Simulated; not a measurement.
# The substitutional impurity W_Al in AlN (P6_3mc) at charge −1, part 2 of 2

One charge state (−1) of a substitutional impurity in AlN (P6_3mc), run in a cell of 72 host atoms with 1 Al taken out and 1 W put in.

Plane-wave PAW DFT, r2SCAN; relaxation and single points of a defect supercell at fixed charge in a uniform background.

So far: The structure; Relaxing the atoms, r2SCAN.

### Step 2. Relaxing the atoms, r2SCAN (continued)

Level of this step: plane-wave PAW DFT, r2SCAN; relaxation of all atoms of a defect supercell at fixed charge in a uniform background; PAW set soft_1.

Relaxation path:

```tsv
step	energy less that of the first step (eV)	largest force component (eV/Å)
1	0.0000	6.1142
2	-2.7433	3.0264
3	-3.6750	1.6744
4	-3.9711	0.5069
5	-4.0003	0.2969
6	-4.0224	0.1125
7	-4.0291	0.0743
8	-4.0383	0.1800
9	-4.0548	0.2676
10	-4.0771	0.2930
11	-3.9425	1.1636
12	-4.1046	0.4104
13	-4.1481	0.3203
14	-4.1635	0.2093
15	-3.9883	2.4939
16	-4.1945	0.1154
17	-4.1997	0.1767
18	-4.2027	0.0340
19	-4.2030	0.0110
```

Relaxation steps 11, 15 were tried and not accepted.

The atoms that moved most (Å, from the sites as typed, ahead of the random displacement, the mean shift of all atoms taken out):

```tsv
atom	dx	dy	dz	length
W34	-0.196	0.134	0.349	0.422
N40	-0.028	-0.002	0.338	0.340
N43	0.099	0.096	-0.118	0.181
N11	-0.031	-0.117	-0.093	0.152
Al42	0.044	-0.143	0.028	0.152
Al10	0.129	0.038	0.020	0.136
Al13	-0.104	-0.024	0.073	0.129
N35	0.051	-0.025	-0.109	0.123
```

The largest force component ends at 0.0110 eV/Å, within the tolerance of 0.02 eV/Å. The energy fell by 4.20 eV, counted from the randomly displaced start.

Neighbours of W34 at the end:

```tsv
atom	distance (Å)
N40	1.901
N43	2.070
N11	2.075
N35	2.335
Al42	2.767
Al10	2.803
Al45	2.809
Al13	2.853
```

### Step 3. Single point on the relaxed structure

Defect states can disperse in a cell of this size, so the energy is taken again at a 2×2×2 shifted mesh, on the relaxed structure. This run also reports how far each state near the gap is spread.

The sampling is now a 2×2×2 shifted mesh.

File qm1.point/input.yaml:

```yaml
crystal:
  checkpoint: "../qm1.relax.run"
  host: checkpoint
total_charge: -1
basis:
  ecutwfc: 500
  xc_grid: 2
hamiltonian:
  xc: r2scan
  pseudopotentials: { kind: paw, paw: { folder: soft_1 } }
kpoints:
  mp_grid: { grid: [2, 2, 2], shift: [0.5, 0.5, 0.5] }
scf:
  occupations: { method: fermi_dirac, width: 0.01 }
  max_iter: 60
output:
  forces: true
  eigenvalues: true
  charged_corrections:
    epsilon: [4.49, 4.49, 4.72]
    static_epsilon: [8.15, 8.15, 9.65]
    defect_position: [0.444444, 0.555556, 0.499602]
  eigenstates: { localisation: true }
  populations: true
  band_densities: [{ bands: [v1, v1] }, { bands: [c1, c1] }]
  write_density: true
  write_potential: true
  volumetric_format: npy
checkpoint:
  read: "../qm1.relax.run"
  write: "../qm1.point.run"
  compress: false
  write_wavefunctions: false
  write_every: 100000
```

Started as:

```
> dft run input.yaml --threads 8 --pin off --max-ram 15073MiB --backend cpu --events-out ev --progress --plain --runs-dir out
```

Numbers of over 12 decimals in the logs are rounded to 6 here.

What it wrote:

```text
[...]
crystal.checkpoint: the structure is that of <dir>, a `relax` run, at its step 19: its result, under r2scan at a charge of -1 e; 72 atoms read, 0 with a starting moment; crystal.structure_sha256 for this input is
[...]
Crystal: 72 atoms, lattice volume = 748.907 Å³
Basis set: ecut = 500 eV, 18913 PW (Γ), exchange–correlation on 144×144×150 points (8 copies of the dense FFT grid, shifted against one another)
Bands: 222, of which v1, the nominal top of the filled ones, is band 150 counted from 1 (149 counted from 0)
Symmetry: 1 space group operations
[...]
k-points: 4 of 8 (time reversal used)
[...]
Stability of the state it starts from, as read at its close in the unpolarized treatment: not read negative (Ritz values of 1 − χ₀K, real part plus size of imaginary part, from 1.0 to 2.1, by its mixing steps under no symmetry)
[...]
SCF iter   7: F=-43264.728868 eV  HF=-43264.728868 eV  |F-HF|=1.86e-9  |Δ(HF+E_count)|=   1.08e-8  Δρ=2.09e-6  dr2=2.35e-8  dr2_τ=2.73e-9  ethr=3.33e-11  ⟨swp⟩=13.0  Hψ=6285  notcnv=0
SCF 1 converged in 7 iterations: F = -43264.728868 eV  dr2 = 2.35e-8
[...]
SCF converged after 7 iterations
Free energy (F): -43264.728868 eV
[...]
Internal energy: -43264.728868 eV  (E = F + TS)
E sigma→0 (E₀):  -43264.728868 eV
Fermi energy:    10.995149 eV
[...]
--- Forces (eV/Å), atoms counted from 1 ---
  atom   1  Al     0.02682791    -0.02252949    -0.02887037
  atom   2  Al     0.01945384     0.01640472     0.01602504
  [... 7 atoms left out ...]
  atom  10  Al    -0.02648221     0.02449515    -0.00199171
  atom  11  N      0.01443252    -0.02594541     0.06462880
  [... 14 atoms left out ...]
  atom  26  Al    -0.03061082     0.01458731    -0.01480313
  [... 6 atoms left out ...]
  atom  33  Al     0.03838567    -0.01477390    -0.01755596
  atom  34  W     -0.03849022     0.02550936    -0.10254997
  atom  35  N      0.05056967    -0.03125830     0.01821406
  [... 4 atoms left out ...]
  atom  40  N     -0.04724215     0.01819011     0.04329782
  [... 1 atom left out ...]
  atom  42  Al    -0.02215307     0.00052472    -0.00066954
  atom  43  N      0.02734946     0.00542260     0.04941077
  [... 14 atoms left out ...]
  atom  58  Al    -0.02364373     0.01700119    -0.01974436
  [... 14 atoms left out ...]
  max |Σ_I F_I| component: 1.49e-3 eV/Å
[...]
F Makov-Payne    = n/a  (the rows are of the electrons' constant alone; dft place-levels tells what screens the charge)
[...]
--- Band table (eV) ---
[...]
[... further k-points left out ...]
--- Löwdin populations: 72 sites ---
  site symbol       q [e]
     0     Al      1.8694
     1     Al      1.8847
  [... 7 atoms left out ...]
     9     Al      1.9561
    10      N      5.9729
  [... 14 atoms left out ...]
    25     Al      1.8948
  [... 6 atoms left out ...]
    32     Al      1.8853
    33      W     13.2032
    34      N      6.0482
  [... 4 atoms left out ...]
    39      N      5.9107
  [... 1 atom left out ...]
    41     Al      1.9659
    42      N      5.9744
  [... 14 atoms left out ...]
    57     Al      1.8963
  [... 14 atoms left out ...]
  spilling = 0.008515 (of n_electrons = 300.000000)
--- Band densities, each state counted as filled ---
  window                                       electrons  max residual (eV)  cut levels
  bands: [v1, v1]                               2.000000             1.0e-9           0
  bands: [c1, c1]                               2.000000             4.6e-5           0
```

The job ended after 46 s (8 threads of Arm Neoverse V1, shared host; peak memory 4.1 GiB; 5.9 min of CPU time).

Under r2SCAN at a 2×2×2 shifted mesh the largest force component on this structure is 0.10 eV/Å, so it isn't at rest in these settings.

From eigenstates.tsv, first k-point; energies on the run's zero. The participation number counts the atoms that a state is spread over, of 72; bands count from 0.

```tsv
spin	band	energy (eV)	occupation	participation	largest share on	share
both	144	6.838	2.00	40.5	N24	0.04
both	145	6.888	2.00	32.7	N27	0.08
both	146	6.953	2.00	16.3	N35	0.17
both	147	7.001	2.00	29.2	N27	0.09
both	148	10.568	2.00	4.2	W34	0.47
both	149	10.658	2.00	3.3	W34	0.54
both	150	11.434	0.00	4.0	W34	0.48
both	151	11.865	0.00	6.0	W34	0.38
both	152	11.996	0.00	4.9	W34	0.44
both	153	13.173	0.00	57.0	Al53	0.04
both	154	13.310	0.00	59.8	Al62	0.03
```

Under r2SCAN at the first k-point of a 2×2×2 shifted mesh, the highest filled state is spread over 3 of 72 atoms, and the lowest empty one, 0.78 eV above it, is spread over 4 of 72 atoms.

Valence electrons by atom (Löwdin), nearest atoms first, with the excess over far atoms of the same element, which can also hold differences between inequivalent host sites (the log counts sites from 0):

```tsv
atom	distance from the centre (Å)	electrons	excess
W34	0.43	13.203	-
N35	1.97	6.048	-0.028
N11	2.00	5.973	-0.103
N43	2.02	5.974	-0.101
N40	2.24	5.911	-0.165
Al42	2.96	1.966	0.093
Al10	2.98	1.956	0.083
Al58	3.08	1.896	0.024
```

Smooth density of the highest filled band in the ac plane at fractional y = 0.556, through the centre, with atoms of Al and N and W within 0.45 Å of it.

Ten steps, logarithmic in the rise over the least value, from '0' (0.00 Å⁻³) to '9' (0.55 Å⁻³), each cell a mean:
```
00000000000000000000000000
00000000000000000000000000
00000000000000000000000000
00000000000000000000000000
00000000000001100000000000
11000000001122110000000000
12122000101232110002010000
01132012221011110012110000
00121024554102221001000000
00000135788434432000000000
00000236899667642100000000
00000124676777631000000000
00000001323445420000000000
00011110001222210111000000
00001100000001001111000000
00000000000000000110000000
00000000000000000000000000
00000000000000000000000000
00000000000000000001100000
00000000000000000000000000
00000000000000000000000000
00000000000000000000000000
00000000000000000000000000
00000000000000000000000000
```
Columns run along a (9.3 Å), rows up along c (10.0 Å). Atoms in or near the plane, at fractional coordinates: Al at (0.13, 0.50), N at (0.11, 0.19), Al at (0.11, 0.00), N at (0.11, 0.69), W at (0.43, 0.53), N at (0.45, 0.18), Al at (0.44, 0.99), N at (0.44, 0.72), Al at (0.77, 0.50), N at (0.78, 0.19), Al at (0.78, 0.00), N at (0.78, 0.69).

Smooth density of the lowest empty band in the ac plane at fractional y = 0.556, through the centre, with atoms of Al and N and W within 0.45 Å of it.

Ten steps, logarithmic in the rise over the least value, from '0' (0.00 Å⁻³) to '9' (0.58 Å⁻³), each cell a mean:
```
00000000000000000000000000
00000000000000000000000000
00000000011100000000000000
00000001222200000000000000
11000012344311111000000001
22100001246633321000000001
12222000025554321000000001
01243023321122100001010000
00231135652564100000000000
00100245775997300000000000
00000234666886200000000000
00000111256675200000000000
00000002477565200000000000
00000002455222000000000000
00000000232100000000000000
00000000001000000000000000
00000000000000000000000000
00000000000000000000000000
00010000000000000000000000
00000000000000000000000000
00000000000000000000000000
00000000000000000000000000
00000000000000000000000000
00000000000000000000000000
```
Columns run along a (9.3 Å), rows up along c (10.0 Å). Atoms in or near the plane, at fractional coordinates: Al at (0.13, 0.50), N at (0.11, 0.19), Al at (0.11, 0.00), N at (0.11, 0.69), W at (0.43, 0.53), N at (0.45, 0.18), Al at (0.44, 0.99), N at (0.44, 0.72), Al at (0.77, 0.50), N at (0.78, 0.19), Al at (0.78, 0.00), N at (0.78, 0.69).

Electrostatic potential energy in the ac plane at fractional y = 0.556, through the centre, with atoms of Al and N and W within 0.45 Å of it. With pseudopotentials it is smooth inside the atoms' cores, unlike the true potential.

Ten even steps from '_' (-36 eV) to '@' (12 eV), each cell a mean:
```
##**%%%%**##@@@@%%**##@@%%**##@@@@%%**##@@##**%%@@@@
%%##******%%@@@@@@%%******##%%@@@@@@%%******##@@@@@@
@@@@%%%%@@@@@@@@@@@@%%%%%%@@@@@@@@@@@@%%%%%%@@@@@@@@
@@@@@@@@@@@@@@@@@@@@@@@@@@@@@@@@@@@@@@@@@@@@@@@@@@@@
@@@@@@@@@@%%%%%%%%@@%%##%%@@@@%%%%%%@@@@@@@@@@%%%%%%
%%%%****%%%%####%%%%==..::**%%####%%%%%%**%%%%######
%%==____==%%%%##%%##::____++%%####%%##::__--##%%####
@@==____==@@@@@@@@%%++::--##@@@@%%@@**..__..##@@%%@@
@@%%++++##@@@@@@@@%%**++**%%@@@@@@@@%%++--**@@@@@@@@
@@%%######%%@@@@%%==..__::**%%@@@@@@@@####%%@@@@@@@@
@@##**##**##@@@@**::______==%%@@@@%%##**##**##@@@@@@
%%**%%@@@@**%%@@##::______==%%@@@@%%**%%@@%%**%%@@@@
%%**##@@##**%%@@%%++....--**@@@@@@%%**%%@@%%**%%@@@@
@@%%******%%@@@@@@%%######@@@@@@@@@@##******%%@@@@@@
@@@@%%%%%%@@@@@@@@@@@@@@@@@@@@@@@@@@@@%%%%%%@@@@@@@@
@@@@@@@@@@@@@@@@@@@@@@@@@@@@@@@@@@@@@@@@@@@@@@@@@@@@
%%@@@@@@@@@@%%%%%%@@@@@@@@@@@@%%%%%%@@@@@@@@@@%%%%%%
%%%%####%%@@######%%@@##%%@@%%####%%@@%%##%%%%%%**##
%%**..__==%%%%##%%%%++..::**%%####%%##--__::##%%####
@@++____::%%@@%%@@%%--____==@@%%%%@@##..__..**@@@@@@
@@%%====**@@@@@@@@@@**----##@@@@@@@@@@++--++%%@@@@@@
@@%%####%%@@@@@@@@@@%%####%%@@@@@@@@%%######%%@@@@@@
%%**####**##@@@@@@##**##****%%@@@@%%##**##**##%%@@@@
####@@@@##**@@@@%%**##@@@@**##@@@@%%**%%@@%%**%%@@@@
```
Columns run along a (9.3 Å; values clipped at the 3rd and 97th percentile), rows up along c (10.0 Å). Atoms in or near the plane, at fractional coordinates: Al at (0.13, 0.50), N at (0.11, 0.19), Al at (0.11, 0.00), N at (0.11, 0.69), W at (0.43, 0.53), N at (0.45, 0.18), Al at (0.44, 0.99), N at (0.44, 0.72), Al at (0.77, 0.50), N at (0.78, 0.19), Al at (0.78, 0.00), N at (0.78, 0.69).

### Step 4. Summary of results

```
charge                                                                 : −1
total moment                                                           : none, the run has no spin polarisation
energy over the lowest state of this charge, uncorrected               : 0.82 eV
energy gained in the first finished relaxation of this state as set up : 4.20 eV, from the randomly displaced start
largest displacement from the ideal sites                              : 0.42 Å
neighbours of W34                                                      : N 1.90, N 2.07, N 2.08, N 2.34, Al 2.77, Al 2.80, Al 2.81, Al 2.85 Å
correction by place-levels, image charge and alignment (r2SCAN)        : -0.09 eV
move of W34 off its site                                               : 0.42 Å
highest filled state at the first k-point                              : spread over 3 of 72 atoms
lowest empty state at the first k-point                                : 0.78 eV above it, spread over 4 of 72 atoms
```

In words: At charge −1 the cell relaxes by 4.20 eV from its start (a figure that depends in part on that start) in its first finished relaxation; after the last one (r2SCAN) atoms stand up to 0.42 Å from the ideal sites; at the first k-point the highest filled state is spread over 3 of 72 atoms and the lowest empty one lies 0.78 eV above it. place-levels (r2SCAN) holds charge −1 at 4 μB (lowest), 2 μB (0.29 eV over the lowest) and 0 μB (0.83 eV over the lowest), and puts (0/−1) at 4.06 eV above the valence top, with a gap of 4.88 eV. Another run of this charge, with another spin or start, lies 0.82 eV lower under r2SCAN at a 2×2×2 shifted mesh, so this is not the ground state. The energy fell by 4.203 eV from the randomly displaced start; against the sites as typed, W34 ends farthest off, by 0.42 Å, once the mean shift is taken out. Keep in mind: r2SCAN makes the gap too small and tends to spread out bound carriers; spin–orbit coupling, which can matter with heavy atoms, is left out; force components of up to 0.10 eV/Å remain in a run at the final settings.

[Logs are printed without paths, hosts, clocks, repeated set-up lines and the standing remarks that a program may print on its own settings, such as how far it seeks lower states.]

[Hosts, paths, dates, database ids (printed as entryN), source tags and the programs' standing remarks are cut or masked in the printed files.]

[A defect's name tells the site on which it was built; relaxed atoms can leave that site.]

[For some hosts the program warned that the k-mesh of the response run may be too coarse for force constants and the static dielectric constant; such warnings are not shown here.]
